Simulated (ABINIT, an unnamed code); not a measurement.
## A GW chain in ABINIT: BAs (P6_3mc)

Aim: the G0W0 gap of BAs (P6_3mc) on LDA, step by step.

Program: ABINIT 10.8.3. Level of theory: LDA and many-body steps on it, plane waves. Results are calculated unless marked as measured.

## 1. The starting structure

It takes space group P6_3mc (No. 186, hexagonal). The conventional cell has a = 3.391 Å, b = 3.391 Å, c = 5.610 Å, α = 90.00°, β = 90.00°, γ = 120.00°. Nearest to B lie 4 As at 2.08 to 2.10 Å. As has 4 B at 2.08 to 2.10 Å nearest. Farther neighbours are not listed.

The cell and positions are those that the Materials Project relaxed with its own functionals (PBE, PBE+U or r2SCAN), kept fixed. This is not the form that BAs usually takes at ambient conditions.

## 2. Ground state

This step: ABINIT 10.8.3; DFT, LDA, plane waves, norm-conserving pseudopotentials.

The ground-state density comes first.

run.abi

```
acell 3*1.0 Angstrom
rprim 
  3.390934005812 -0.000000000003 0.000000000000
  -1.695467002904 2.936634991591 0.000000000000
  0.000000000000 0.000000000000 5.609546000000
ntypat 2
znucl 5 33
natom 4
typat 1 1 2 2
xred 
  0.333333333333 0.666666666667 0.374676000000
  0.666666666667 0.333333333333 0.874676000000
  0.333333333333 0.666666666667 0.000323000000
  0.666666666667 0.333333333333 0.500323000000
pp_dirpath "pseudos"
pseudos "B.upf, As.upf"
ecut 44
ngkpt 6 6 4
nshiftk 1
shiftk 0 0 0
kptopt 1
chksymbreak 0
nband 32
occopt 1
tolvrs 1e-10
nstep 60
prtwf 0
optforces 0
optstress 0
indata_prefix "in"
outdata_prefix "out"
tmpdata_prefix "tmp"
```

Command:

```console
OMP_NUM_THREADS=1 mpirun -n 4 abinit run.abi > log
```

Numbers of over 12 decimals in the logs are rounded to 6 here.

The log of the run:

```text
.Version 10.8.3 of ABINIT. v10.8.2 released Aug 2026.

 Symmetries : space group P6_3 m c (#186); Bravais hP (primitive hexag.)
================================================================================
 Values of the parameters that define the memory need of the present run
     intxc =       0    ionmov =       0      iscf =       7    lmnmax =       6
     lnmax =       6     mgfft =      64  mpssoang =       3    mqgrid =    3166
     natom =       4  nloc_mem =       1    nspden =       1   nspinor =       1
    nsppol =       1      nsym =      12    n1xccc =    2501    ntypat =       2
    occopt =       1   xclevel =       1
-    mband =          32        mffmem =           1         mkmem =           6
       mpw =        5276          nfft =      102400          nkpt =          21
================================================================================
  Rough estimation (10% accuracy) of disk space for files :
================================================================================

--------------------------------------------------------------------------------
------------- Echo of variables that govern the present computation ------------
--------------------------------------------------------------------------------
 -outvars: echo values of preprocessed input variables --------
            acell      1.8897261259E+00  1.8897261259E+00  1.8897261259E+00 Bohr

      chksymbreak           0
             ecut      4.40000000E+01 Hartree
-          fftalg         312

              ixc       -1012
              kpt      0.00000000E+00  0.00000000E+00  0.00000000E+00
                       1.66666667E-01  0.00000000E+00  0.00000000E+00
                       3.33333333E-01  0.00000000E+00  0.00000000E+00
                       5.00000000E-01  0.00000000E+00  0.00000000E+00
                       1.66666667E-01  1.66666667E-01  0.00000000E+00
                       3.33333333E-01  1.66666667E-01  0.00000000E+00
                       3.33333333E-01  3.33333333E-01  0.00000000E+00
                       0.00000000E+00  0.00000000E+00  2.50000000E-01
                       1.66666667E-01  0.00000000E+00  2.50000000E-01
   [... 10 further rows ...]
                       3.33333333E-01  1.66666667E-01  5.00000000E-01
                       3.33333333E-01  3.33333333E-01  5.00000000E-01
         kptrlatt        6    0    0      0    6    0      0    0    4
          kptrlen      3.84476195E+01
P           mkmem           6
            natom           4
            nband          32
            ngfft          40      40      64
             nkpt          21
            nstep          60
             nsym          12
           ntypat           2
              occ      2.000000  2.000000  2.000000  2.000000  2.000000  2.000000
                       2.000000  2.000000  2.000000  2.000000  2.000000  2.000000
                       2.000000  2.000000  2.000000  2.000000  2.000000  2.000000
                       2.000000  2.000000  2.000000  2.000000  2.000000  2.000000
                       2.000000  2.000000  0.000000  0.000000  0.000000  0.000000
                       0.000000  0.000000
        optforces           0
        optstress           0
            prtwf           0
            rprim      3.3909340058E+00 -3.0000000000E-12  0.0000000000E+00
[...]
spgroup         186

           tolvrs      1.00000000E-10

             xred      3.3333333333E-01  6.6666666667E-01  3.7467600000E-01
[...]
znucl        5.00000   33.00000

================================================================================

 chkinp: Checking input parameters for consistency.

================================================================================
== DATASET  1 ==================================================================
-   mpi_nproc: 4, omp_nthreads: 1 (-1 if OMP is not activated)

--- !DatasetInfo
iteration_state: {dtset: 1, }
dimensions: {natom: 4, nkpt: 21, mband: 32, nsppol: 1, nspinor: 1, nspden: 1, mpw: 5276, }
cutoff_energies: {ecut:  44.0, pawecutdg:  -1.0, }
electrons: {nelect:   5.20000000E+01, charge:   0.00000000E+00, occopt:   1.00000000E+00, tsmear:   1.00000000E-02, }

 Real(R)+Recip(G) space primitive vectors, cartesian coordinates (Bohr,Bohr^-1):
 R(1)=  6.4079366  0.0000000  0.0000000  G(1)=  0.1560565  0.0900992  0.0000000
 R(2)= -3.2039683  5.5494359  0.0000000  G(2)=  0.0000000  0.1801985  0.0000000
 R(3)=  0.0000000  0.0000000 10.6005056  G(3)=  0.0000000  0.0000000  0.0943351
 Unit cell volume ucvol=  3.7695857E+02 bohr^3
 Angles (23,13,12)=  9.00000000E+01  9.00000000E+01  1.20000000E+02 degrees

 getcut: wavevector=  0.0000  0.0000  0.0000  ngfft=  40  40  64
         ecut(hartree)=     44.000   => boxcut(ratio)=   2.02191

--- Pseudopotential description ------------------------------------------------
- B Generated using ONCVPSP code by D. R. Hamann
-  5.00000   3.00000  180309                  znucl, zion, pspdat
12 -1012 1 -1 1498                            pspcod,pspxc,lmax,lloc,mmax
     nproj     2     2     0
  pspatm : epsatm=    3.19369156
         --- l  ekb(1:nproj) -->
[...]
pspatm: atomic psp has been read  and splines computed

- As Generated using ONCVPSP code by D. R. Hamann
- 33.00000  23.00000  180309                  znucl, zion, pspdat
12 -1012 2 -1 1326                            pspcod,pspxc,lmax,lloc,mmax
     nproj     2     2     2
  pspatm : epsatm=   24.70505022
         --- l  ekb(1:nproj) -->
[...]
pspatm: atomic psp has been read  and splines computed

   2.90146914E+03                                ecore*ucvol(ha*bohr**3)
--------------------------------------------------------------------------------

_setup2: Arith. and geom. avg. npw (full set) are    5254.507    5254.493

================================================================================

--- !BeginCycle
iteration_state: {dtset: 1, }
solver: {iscf: 7, nstep: 60, nline: 4, wfoptalg: 0, }
tolerances: {tolvrs: 1.00E-10, }

     iter   Etot(hartree)      deltaE(h)  residm     vres2
 ETOT  1  -619.06847670366    -6.191E+02 1.267E+00 6.072E+02
 ETOT  2  -622.43175411158    -3.363E+00 4.172E-02 6.649E+02
 ETOT  3  -622.54524826417    -1.135E-01 1.986E-02 3.946E+01
 ETOT  4  -622.55090848382    -5.660E-03 5.668E-03 3.097E+00
 ETOT  5  -622.55136419845    -4.557E-04 1.199E-03 6.880E-02
 ETOT  6  -622.55137560829    -1.141E-05 1.228E-03 6.428E-04
 ETOT  7  -622.55137553928     6.901E-08 6.626E-04 1.108E-03
 ETOT  8  -622.55137573077    -1.915E-07 5.640E-04 2.035E-05
 ETOT  9  -622.55137573435    -3.573E-09 2.952E-04 3.076E-07
 ETOT 10  -622.55137573439    -3.922E-11 2.150E-04 3.536E-10
 ETOT 11  -622.55137573436     2.262E-11 1.120E-04 2.581E-12

 At SCF step   11       vres2   =  2.58E-12 < tolvrs=  1.00E-10 =>converged.

--- !ResultsGS
iteration_state: {dtset: 1, }
comment   : Summary of ground state results
lattice_vectors:
- [  6.4079366,  -0.0000000,   0.0000000, ]
- [ -3.2039683,   5.5494359,   0.0000000, ]
- [  0.0000000,   0.0000000,  10.6005056, ]
lattice_lengths: [   6.40794,    6.40794,   10.60051, ]
lattice_angles: [ 90.000,  90.000, 120.000, ] # degrees, (23, 13, 12)
lattice_volume:   3.7695857E+02
convergence: {deltae:  2.262E-11, res2:  2.581E-12, residm:  1.120E-04, diffor:  0.000E+00, }
etotal    :  -6.22551376E+02
entropy   :   0.00000000E+00
fermie    :   2.81918995E-01
cartesian_stress_tensor: null
pressure_GPa: null
xred      :
- [  3.3333E-01,   6.6667E-01,   3.7468E-01,  B]
- [  6.6667E-01,   3.3333E-01,   8.7468E-01,  B]
- [  3.3333E-01,   6.6667E-01,   3.2300E-04, As]
- [  6.6667E-01,   3.3333E-01,   5.0032E-01, As]
cartesian_forces: null
force_length_stats: {min: null, max: null, mean: null, }

 Integrated electronic density in atomic spheres:
 ------------------------------------------------
 Atom  Sphere_radius  Integrated_density
[...]
4        2.00000         20.44588135
================================================================================

 ----iterations are completed or convergence reached----

 Mean square residual over all n,k,spin=   18.923E-08; max=  11.198E-05
 reduced coordinates (array xred) for    4 atoms
       0.333333333333      0.666666666667      0.374676000000
       0.666666666667      0.333333333333      0.874676000000
       0.333333333333      0.666666666667      0.000323000000
       0.666666666667      0.333333333333      0.500323000000
 rms dE/dt=  0.0000E+00; max dE/dt=  0.0000E+00; dE/dt below (all hartree)
    1       0.000000000000      0.000000000000      0.000000000000
    2       0.000000000000      0.000000000000      0.000000000000
    3       0.000000000000      0.000000000000      0.000000000000
    4       0.000000000000      0.000000000000      0.000000000000

 cartesian coordinates (angstrom) at end:
    1      1.33e-12     1.957757     2.101762
    2      1.695467     0.978878     4.906535
    3      1.33e-12     1.957757     0.00181188
    4      1.695467     0.978878     2.806585
 length scales=  1.889726125908  1.889726125908  1.889726125908 bohr
              =  1.000000000000  1.000000000000  1.000000000000 angstroms
 prteigrs : about to open file out_EIG
 Fermi (or HOMO) energy (hartree) =   0.28192   Average Vxc (hartree)=  -0.41935
 Eigenvalues (hartree) for nkpt=  21  k points:
 kpt#   1, nband= 32, wtk=  0.00694, kpt=  0.0000  0.0000  0.0000 (reduced coord)
  -6.50709   -6.50709   -4.44485   -4.44480   -4.44469   -4.44469   -4.44463   -4.44463
  -1.04557   -1.04547   -1.04541   -1.04541   -1.04534   -1.04534   -1.04486   -1.04486
  -1.04460   -1.04460   -0.28432   -0.18537   -0.04104    0.20741    0.20741    0.26916
   0.28192    0.28192    0.35647    0.38166    0.38166    0.39325    0.45341    0.48900
 prteigrs : prtvol=0 or 1, do not print more k-points.

--- !EnergyTerms
iteration_state     : {dtset: 1, }
comment             : Components of total free energy in Hartree
kinetic             :  2.76065618368876E+02
hartree             :  2.50555564782382E+02
xc                  : -6.44025317081094E+01
Ewald energy        : -2.83057176659682E+02
psp_core            :  7.69705046126129E+00
local_psp           : -6.57034005743134E+02
non_local_psp       : -1.52375895235958E+02
total_energy        : -6.22551375734364E+02
total_energy_eV     : -1.69404859430746E+04
band_energy         : -9.96814051094265E+01

== END DATASET(S) ==============================================================
================================================================================

 -outvars: echo values of variables after computation  --------
           etotal     -6.2255137573E+02
            nband          32
             nkpt          21
          spgroup         186
 [... the other variables as echoed above ...]

 Calculation completed.
```

Wall time 40 s (4 MPI ranks of Arm Neoverse V1, shared host); peak memory 0.41 GiB; 2.7 min of CPU time.

This step gave:

```yaml
total_energy: -16940.4859 eV
gap: 1.102 eV
k_of_the_valence_top: 0, 0, 0
k_of_the_conduction_bottom: 0.5, 0, 0
least_direct_gap: 2.029 eV
```

The gap is indirect, with the least direct gap 0.93 eV higher.

(Part 1 of 3 ends here.)

[Paths, hosts, dates, memory and timing lines, banners, echoed tables and standing remarks are left out of the program output.]

[Logs are printed without paths, hosts, clocks, repeated set-up lines and the standing remarks that a program may print on its own settings, such as how far it seeks lower states.]

[Runs of the session that timed out or met a known fault of the program may be left out.]

[Hosts, paths, dates, database ids (printed as entryN), source tags and the programs' standing remarks are cut or masked in the printed files.]

[G0W0 gaps are taken among the corrected bands and points alone; a level outside them can change the order at an edge.]

[Where the unnamed code stands beside ABINIT at settings called matched, ABINIT's density can come from a denser mesh and the files from another edition; pairs whose starting gaps differed by over 0.03 eV were left out, so agreement reads better than it is.]
